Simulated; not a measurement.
## What NbAgO3 (Pm-3m) distorts into

Wanted: the energy along a soft mode of NbAgO3 (Pm-3m) and the structure at the end.

Method: DFT PBEsol, scalar-relativistic, plane waves, PAW; PAW set soft_1.

Report form: the programs' logs are mostly left out.

### Step 1. The structure

It takes space group Pm-3m (No. 221, cubic). Conventional cell: a = 3.950 Å, b = 3.950 Å, c = 3.950 Å, α = 90.00°, β = 90.00°, γ = 90.00°. Nearest to Nb lie 6 O at 1.98 Å. Ag has 12 O at 2.79 Å nearest. O has 2 Nb at 1.98 Å nearest. Farther neighbours and most contacts between anions are not listed.

### Step 2. Response at finite wavevector

The cell comes from relaxations at this level that are not shown. Stability and thermal properties need the whole zone. Linear response on a 4×4×4 q mesh gives force constants as far as a supercell of that size would, and the tensors from the zone-centre run are typed in so that the long-range dipole term is interpolated apart.

The input, input.yaml:

```yaml
crystal:
  lattice:
    - [3.9502618676, 0.0, 0.0]
    - [0.0, 3.9502618676, 0.0]
    - [0.0, 0.0, 3.9502618676]
  atoms:
    - { symbol: Nb, position: [0.0, 0.0, 0.0] }
    - { symbol: Ag, position: [0.5, 0.5, 0.5] }
    - { symbol: O, position: [0.5, 0.0, 0.0] }
    - { symbol: O, position: [0.0, 0.5, 0.0] }
    - { symbol: O, position: [0.0, 0.0, 0.5] }
kpoints:
  mp_grid: { grid: [8, 8, 8] }
hamiltonian:
  xc: pbesol
  pseudopotentials: { kind: paw, paw: { folder: soft_1 }, xc_functional: pbe }
scf:
  occupations: { method: fixed }
output:
  eigenvalues: true
phonons:
  method: dfpt
  qmesh: [4, 4, 4]
  temperatures: { t_max: 1000, t_step: 50 }
  qpath:
    path:
      - [[0.0, 0.0, 0.0], [0.0, 0.5, 0.0], [0.5, 0.5, 0.0], [0.0, 0.0, 0.0], [0.5, 0.5, 0.5], [0.0, 0.5, 0.0]]
      - [[0.5, 0.5, 0.5], [0.5, 0.5, 0.0]]
    npoints: 10
  non_analytic_term:
    high_frequency_dielectric_tensor: [[7.9058, 0.0, 0.0], [0.0, 7.9058, 0.0], [0.0, 0.0, 7.9058]]
    born_effective_charges:
      - { species: Nb, tensor: [[9.7984, 0.0, 0.0], [0.0, 9.7984, 0.0], [0.0, 0.0, 9.7984]] }
      - { species: Ag, tensor: [[1.5883, 0.0, 0.0], [0.0, 1.5883, 0.0], [0.0, 0.0, 1.5883]] }
      - { species: O, tensor: [[-7.6545, 0.0, 0.0], [0.0, -1.8661, 0.0], [0.0, 0.0, -1.8661]] }
      - { species: O, tensor: [[-1.8661, 0.0, 0.0], [0.0, -7.6545, 0.0], [0.0, 0.0, -1.8661]] }
      - { species: O, tensor: [[-1.8661, 0.0, 0.0], [0.0, -1.8661, 0.0], [0.0, 0.0, -7.6545]] }
    source: "zone-centre run at this cell"
```

Command:

```bash
$ dft run input.yaml --threads 4 --pin off --max-ram 10240MiB --backend cpu --events-out ev --progress --plain --runs-dir out
```

The job ended after 12 min (4 threads of Arm Neoverse V2, shared host; peak memory 2.3 GiB; 47 min of CPU time).

Numbers from this step:

| Property | Result |
| --- | --- |
| gap on the k-mesh | 1.403 eV |
| volume per atom | 12.33 Å³ |
| sum-rule residual before enforcement | 3.40e-4 eV/Å² |
| lowest frequency on the path | -179.2 cm⁻¹ |
| point group | m-3m |
| highest frequency on the path or at a solved wavevector | 923.8 cm⁻¹ |
| highest optical mode at the zone centre (no LO-TO term) | 499 cm⁻¹ |
| lowest optical zone-centre mode | -179.2 cm⁻¹ |
| lowest mode on the q mesh (acoustic modes at Γ apart) | -179.2 cm⁻¹ |

Frequencies (cm⁻¹) solved at each irreducible wavevector; negative means imaginary. Frequencies by wavevector, by row:

```
q in reciprocal lattice units  star  mode 1  mode 2  mode 3  mode 4  mode 13  mode 14  mode 15
                        0 0 0     1  -179.2  -179.2  -179.2       0      499      499      499
                     0 0 0.25     6  -138.8  -138.8    34.1    34.1      492      492    811.2
                     0 0 -0.5     3  -122.5  -122.5    41.5    41.5    482.2    482.2    825.6
                  0 0.25 0.25    12   -95.8   -35.5    34.9      43    483.9    533.9      842
                  0 0.25 -0.5    12   -88.7   -76.8    41.6    42.3    472.6    534.5    859.5
                  0 -0.5 -0.5     3  -162.3   -85.6    40.8    40.8    459.3    538.8    884.3
               0.25 0.25 0.25     8   -46.4    33.7    33.7      42    519.9    519.9    869.2
               0.25 0.25 -0.5    12   -92.8    21.3    40.3      42    506.1      524    886.5
               0.25 -0.5 -0.5     6  -159.1   -35.8   -35.8    44.7    497.4    516.7    906.5
               -0.5 -0.5 -0.5     1  -155.9  -155.9  -155.9    48.5    492.6    492.6    923.8
```

Interpolated from a 4×4×4 q mesh, with the LO-TO term (at Γ the limit along the path; where Γ stands inside the path, tables give the limit on arrival). The phonon branches at the labelled points (cm⁻¹):

```
    point  branch 1  branch 2  branch 3  branch 4  branch 12  branch 13  branch 14  branch 15
        Γ      -179      -179         0         0        344        499        499        787
  halfway      -139      -139        34        34        373        492        492        811
        X      -122      -122        42        42        410        482        482        826
  halfway       -89       -77        42        42        399        473        534        860
        M      -162       -86        41        41        383        459        539        884
  halfway       -96       -36        35        43        375        484        534        842
        Γ      -179      -179         0         0        344        499        499        787
  halfway       -46        34        34        42        373        520        520        869
        R      -156      -156      -156        48        370        493        493        924
  halfway       -93        21        40        42        390        506        524        886
        X      -122      -122        42        42        410        482        482        826
jump to R      -156      -156      -156        48        370        493        493        924
  halfway      -159       -36       -36        45        377        497        517        906
        M      -162       -86        41        41        383        459        539        884
```

Symmetry leaves 10 wavevectors to solve. The lowest mode among them, the acoustic zeros apart, lies at Γ and is imaginary, 179.2i cm⁻¹, so the energy falls along it.

### Step 3. The mode frozen in, largest atomic shift 0 Å

The mode followed lies at q = (0, -0.5, -0.5) with frequency 162.3i cm⁻¹, one of the unstable modes though not the softest. At small amplitude the distorted cell has space group no. 127 by a symmetry search on the positions. The undistorted cell that holds it gives the zero of energy on the same k mesh.

System of this step: NbAgO3. Symmetry: Pm-3m, No. 221, cubic system. Conventional cell: a = 3.950 Å, b = 3.950 Å, c = 3.950 Å, α = 90.00°, β = 90.00°, γ = 90.00°. Nearest to Nb lie 6 O at 1.98 Å. Nearest to Ag lie 12 O at 2.79 Å. Nearest to O lie 2 Nb at 1.98 Å. O has 2 Nb at 1.98 Å nearest. Farther neighbours and most contacts between anions are not listed.

The input, input.yaml:

```yaml
crystal:
  lattice:
    - [-3.9502618676, 0.0, 0.0]
    - [0.0, -3.9502618676, -3.9502618676]
    - [0.0, -3.9502618676, 3.9502618676]
  atoms:
    - { symbol: Nb, position: [0.0, 0.5, 0.5] }
    - { symbol: Nb, position: [0.0, 0.0, 0.0] }
    - { symbol: Ag, position: [0.5, 0.0, 0.5] }
    - { symbol: Ag, position: [0.5, 0.5, 0.0] }
    - { symbol: O, position: [0.5, 0.5, 0.5] }
    - { symbol: O, position: [0.5, 0.0, 0.0] }
    - { symbol: O, position: [0.0, 0.25, 0.25] }
    - { symbol: O, position: [0.0, 0.75, 0.75] }
    - { symbol: O, position: [0.0, 0.25, 0.75] }
    - { symbol: O, position: [0.0, 0.75, 0.25] }
kpoints:
  mp_grid: { grid: [8, 6, 6] }
hamiltonian:
  xc: pbesol
  pseudopotentials: { kind: paw, paw: { folder: soft_1 }, xc_functional: pbe }
scf:
  occupations: { method: gaussian, width: 0.02 }
output:
  forces: true
  stress: true
  eigenvalues: true
```

Wall time 5.5 s (4 threads); peak memory 0.63 GiB.

Numbers from this step:

```
pressure                         : -0.008898 GPa
energy from the undistorted cell : 0 meV/atom
```

At this level the gap is 1.40 eV on the k-mesh of the self-consistent run, which can miss the band edges.

### Step 4. The mode frozen in, largest atomic shift 0.32 Å

The atoms are moved along the unstable eigenvector, the largest shift by 0.32 Å, with the cell fixed.

Changes to input.yaml since step 3:

```diff
@@ -12,6 +12,6 @@
     - { symbol: O, position: [0.5, 0.0, 0.0] }
-    - { symbol: O, position: [0.0, 0.25, 0.25] }
-    - { symbol: O, position: [0.0, 0.75, 0.75] }
-    - { symbol: O, position: [0.0, 0.25, 0.75] }
-    - { symbol: O, position: [0.0, 0.75, 0.25] }
+    - { symbol: O, position: [0.0, 0.2094963561, 0.2905036439] }
+    - { symbol: O, position: [0.0, 0.7905036439, 0.7094963561] }
+    - { symbol: O, position: [0.0, 0.2905036439, 0.7905036439] }
+    - { symbol: O, position: [0.0, 0.7094963561, 0.2094963561] }
 kpoints:
@@ -27 +27,5 @@
   eigenvalues: true
+  write_density: true
+  write_potential: true
+  elf: true
+  volumetric_format: npy
```

It took 7.5 s on 4 threads; peak memory 0.64 GiB.

This step gave:

```
pressure                         : -3.413 GPa
gap on the k-mesh                : 1.131 eV
energy from the undistorted cell : -19.84 meV/atom
```

The energy, extrapolated to zero smearing, is -19.84 meV/atom against the undistorted cell.

The run ends at a pressure of -3.41 GPa, with forces up to 0.14 eV/Å.

### Step 5. Energy along the mode, all amplitudes (two of the runs are shown above)

An imaginary frequency means negative curvature, so the energy should fall and then rise again as anharmonic terms take over.

Numbers from this step:

```yaml
depth_at_the_lowest_point_sampled: 19.84 meV/atom
largest_atomic_shift_at_that_point: 0.32 Å
```

Energy from the parent against largest atomic shift:

```
largest atomic shift (Å)  energy from the parent (meV/atom)
                   0.000                                  0
                   0.040                             -0.493
                   0.080                              -1.93
                   0.140                              -5.60
                   0.220                              -12.2
                   0.320                              -19.8
                   0.450                              -19.7
                   0.600                               12.3
```

Displacement at unit largest shift by atom:

```
atom  x (Å)  y (Å)  z (Å)  size
 Nb1   0.00   0.00   0.00  0.00
 Nb2   0.00   0.00   0.00  0.00
 Ag3   0.00   0.00   0.00  0.00
 Ag4   0.00   0.00   0.00  0.00
  O5   0.00   0.00   0.00  0.00
  O6   0.00   0.00   0.00  0.00
  O7   0.00   0.00   1.00  1.00
  O8   0.00   0.00  -1.00  1.00
  O9   0.00  -1.00   0.00  1.00
 O10   0.00   1.00   0.00  1.00
```

The lowest of the steps tried is at 0.32 Å, 19.8 meV/atom below the parent; the bottom of the well need not coincide with a step.

### Step 6. Relaxation from the frozen mode

Starting from the lowest point found, all atoms and the cell are let go, so that strain and other modes of the same symmetry can join in.

Changes to input.yaml since step 4:

```diff
@@ -22,3 +22,3 @@
 scf:
-  occupations: { method: gaussian, width: 0.02 }
+  occupations: { method: fixed }
 output:
@@ -27,5 +27,6 @@
   eigenvalues: true
-  write_density: true
-  write_potential: true
-  elf: true
-  volumetric_format: npy
+relax:
+  adjacent_minimum: "off"
+  f_tol: 0.002
+  max_steps: 120
+  cell: { stress_tol: 0.03 }
```

It took 45 s on 4 threads; peak memory 0.66 GiB; 2.9 min of CPU time.

The steps of the relaxation:

```
step  energy less that of the first step (eV)  largest force component (eV/Å)  pressure (GPa)  volume (Å³)
   1                                   0.0000                          0.1408           -3.41       123.28
   2                                  -0.0671                          0.1752            0.68       120.34
   3                                  -0.0956                          0.0643            0.77       119.45
   4                                  -0.0978                          0.0094            0.02       119.57
   5                                  -0.0978                          0.0005            0.00       119.65
  6*                                  -0.0908                          0.0004           -0.11       119.65
   7                                  -0.0910                          0.0001            0.00       119.58
  8*                                  -0.0908                          0.0001            0.00       119.58
```

Relaxation steps marked * repeat the geometry before them on a plane-wave basis chosen anew for their cell, so energy and pressure can jump there.

Forces are held to the 16 operations that the run works with; a distortion that breaks them can't arise in this run.

```
     cell as run  before  after  change
           a (Å)   3.950  3.952  +0.0 %
           b (Å)   5.587  5.501  -1.5 %
           c (Å)   5.587  5.501  -1.5 %
volume (Å³/atom)   12.33  11.96  -3.0 %
```

The atoms that moved most (Å, as changes of fractional coordinates times the final cell):

```
atom     dx      dy      dz  length
  O9  0.000  -0.122   0.000   0.122
 O10  0.000   0.122   0.000   0.122
  O7  0.000   0.000   0.122   0.122
  O8  0.000   0.000  -0.122   0.122
```

This step gave:

* pressure: -0.001969 GPa
* gap on the k-mesh: 0.8374 eV
* volume per atom: 11.96 Å³

The distorted start has space group P4/mbm; the relaxation ends in P4/mbm.

### Step 7. The new phase in its own primitive cell

The relaxed structure is symmetrised, reduced to its primitive cell and relaxed tightly, as its phonons need.

The input, input.yaml:

```yaml
crystal:
  lattice:
    - [5.5005131329, 0.0, 0.0]
    - [0.0, 5.5005131329, 0.0]
    - [0.0, 0.0, 3.9521761702]
  atoms:
    - { symbol: Nb, position: [0.5, 0.5, 0.0] }
    - { symbol: Nb, position: [0.0, 0.0, 0.0] }
    - { symbol: Ag, position: [0.0, 0.5, 0.5] }
    - { symbol: Ag, position: [0.5, 0.0, 0.5] }
    - { symbol: O, position: [0.5, 0.5, 0.5] }
    - { symbol: O, position: [0.0, 0.0, 0.5] }
    - { symbol: O, position: [0.1937597366, 0.3062402634, 0.0] }
    - { symbol: O, position: [0.8062402634, 0.6937597366, 0.0] }
    - { symbol: O, position: [0.3062402634, 0.8062402634, 0.0] }
    - { symbol: O, position: [0.6937597366, 0.1937597366, 0.0] }
kpoints:
  mp_grid: { grid: [6, 6, 8] }
hamiltonian:
  xc: pbesol
  pseudopotentials: { kind: paw, paw: { folder: soft_1 }, xc_functional: pbe }
scf:
  occupations: { method: fixed }
output:
  forces: true
  stress: true
  eigenvalues: true
relax:
  adjacent_minimum: "off"
  f_tol: 0.001
  max_steps: 60
  cell: { stress_tol: 0.01 }
```

Wall time 13 s (4 threads); peak memory 0.64 GiB.

Little changed from the start: no atom moved by 0.005 Å and no cell edge by 0.1 %.

Numbers from this step:

- pressure: -0.001972 GPa
- direct gap on mesh: 0.8374 eV

The largest force component left is 0.050 meV/Å and the pressure is -0.002 GPa, within the tolerances set. The cell now holds 11.96 Å³/atom.

### Step 8. The phases reached

The phases reached along the modes that were followed are set side by side.

Energies are those of the first relaxation, on the mesh of the frozen mode; space group, volume and gap are those of the last relaxation. Phases, by row:

```
                mode frozen in  space group  energy from parent (meV/atom)  volume (Å³/atom)  gap on mesh (eV)  lowest zone-centre optical mode (cm⁻¹)  largest shift (Å)
                        parent        Pm-3m                              0             12.33             1.403                                       –                  –
      q = (0, 0, 0), 179i cm⁻¹         P4mm                          -5.65             12.42             1.435                                   -96.6               0.13
      q = (0, 0, 0), 179i cm⁻¹          R3m                          -6.41             12.42             1.721                                    60.5              0.118
      q = (0, 0, 0), 179i cm⁻¹         Amm2                          -6.65             12.42             1.654                                    51.7               0.13
q = (0, -0.5, -0.5), 162i cm⁻¹       P4/mbm                         -28.92             11.96             0.837                                       –              0.437
```

### Step 9. Summary of results

| Quantity | Value |
| --- | --- |
| unstable mode of the parent | q = (0, -0.5, -0.5), 162i cm⁻¹ |
| depth at the lowest point sampled | 19.8 meV/atom |
| largest atomic shift at that point | 0.32 Å |
| space group reached (within 0.01 Å) | P4/mbm |
| energy gained over the parent (first relaxation, on the mesh of the frozen mode) | 28.9 meV/atom |
| volume per atom, phase reached | 12.0 Å³ |
| gap on the k-mesh, phase reached | 0.837 eV |

Along this mode the structure falls into P4/mbm, 28.9 meV/atom below the parent. At the parent's cell the well is 19.84 meV/atom deep on the steps tried, with its lowest point at a shift of 0.32 Å. Relaxing atoms and cell changes the gain by +9.08 meV/atom against the lowest step (energies at zero smearing). The modes of the phase reached were not computed on this path. Of the 4 patterns followed to their end from this parent, this one reaches the lowest energy. Each path keeps the symmetry of its pattern, so a lower phase may lie along a pattern not tried. The PAW files were made for PBE and serve the other functionals too.

[Logs are printed without paths, hosts, clocks, repeated set-up lines and the standing remarks that a program may print on its own settings, such as how far it seeks lower states.]

[Hosts, paths, dates, database ids (printed as entryN), source tags and the programs' standing remarks are cut or masked in the printed files.]
